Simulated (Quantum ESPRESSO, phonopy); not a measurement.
# CaO: zero-point energy against volume, fitted and tested on a withheld row

System: CaO, 1 Ca and 1 O in the cell, space group Fm-3m. From the study “Grüneisen parameters and expansion of CaO (Fm-3m)”.

Method: DFT PBE, scalar-relativistic, plane waves, GBRV ultrasoft pseudopotentials (Quantum ESPRESSO 7.5). Settings shared by all rows: cutoff 45 Ry. The q-mesh is coarse, and the expansion can converge slowly with it.

Computed values, one withheld:

```tsv
volume (Å³/atom)	zero-point energy (meV/atom)
13.67	54.085
13.882	52.805
14.093	51.580
14.304	?
14.516	49.180
14.798	47.615
```

Q: Choose a law, fit it, and give the withheld zero-point energy (volume = 14.304 Å³/atom).

**Law.** The zero-point energy is half the sum of ħω, so with a mean Grüneisen parameter its logarithm is a straight line in u = ln(V/14.304). In symbols, ln E_zp = c0 + c1 u, with zero-point energy in meV/atom.

**Fit.** Least squares on 5 rows: the means are -0.0082956 for u and 3.93178 for ln E_zp; the sums about the means are Sxx = 0.00419813 and Sxy = -0.00674325. So c1 = Sxy/Sxx = -1.60625 and c0 = 3.93178 − c1 × (-0.0082956) = 3.91846.

```tsv
volume (Å³/atom)	u	ln E_zp	computed	fit	computed − fit
13.67	-0.045336	3.9906	54.085	54.1242	-0.0392
13.882	-0.029946	3.9666	52.805	52.8026	0.0024
14.093	-0.014861	3.9431	51.580	51.5386	0.0414
14.516	0.014712	3.8955	49.180	49.1476	0.0324
14.798	0.033953	3.8631	47.615	47.6519	-0.0369
```

The slope gives a mean γ = −c1 = 1.61, weighted by frequency.

**Prediction.** At volume = 14.304 Å³/atom, u = 0, the fit gives ln E_zp = 3.9185, so the law predicts 50.3229 meV/atom. The computed value is 50.370 meV/atom, 0.0471 above the prediction (0.1 % of it). The row lies between fitted rows, so this is an interpolation.

Wall times in the study that this comes from, which may hold more runs than are used here (PBE, CaO, cutoff 45 Ry), on shared hosts:

| program | run | atoms | k-mesh | supercell | hardware | runs | wall time |
| --- | --- | --- | --- | --- | --- | --- | --- |
| Quantum ESPRESSO's pw.x | SCF | 2 | 6×6×6 | – | 8 MPI ranks of Arm Neoverse V1 | 1 | 1.7 s |
| Quantum ESPRESSO's pw.x | cell relaxation | 2 | 8×8×8 | – | 8 MPI ranks of Arm Neoverse V1 | 1 | 8.6 s |
| Quantum ESPRESSO's pw.x | SCF | 2 | 8×8×8 | – | 8 MPI ranks of Arm Neoverse V1 | 6 | 2.5 to 3 s each |
| Quantum ESPRESSO's ph.x | phonons by linear response | 2 | 8×8×8 | – | 8 MPI ranks of Arm Neoverse V1 | 6 | 27 to 31 s each |
| Quantum ESPRESSO's pw.x | SCF | 16 in the unit cell | 3×3×3 | 2×2×2 | 4 MPI ranks of Arm Neoverse V1 | 7 | 64 to 81 s each |

Each time is that of one step. Some steps read the files of earlier runs, which need not all be listed here.

[Logs are printed without paths, hosts, clocks, repeated set-up lines and the standing remarks that a program may print on its own settings, such as how far it seeks lower states.]

[Hosts, paths, dates, database ids (printed as entryN), source tags and the programs' standing remarks are cut or masked in the printed files.]

[A step with changed settings may run another functional than the one named; its input shows which.]
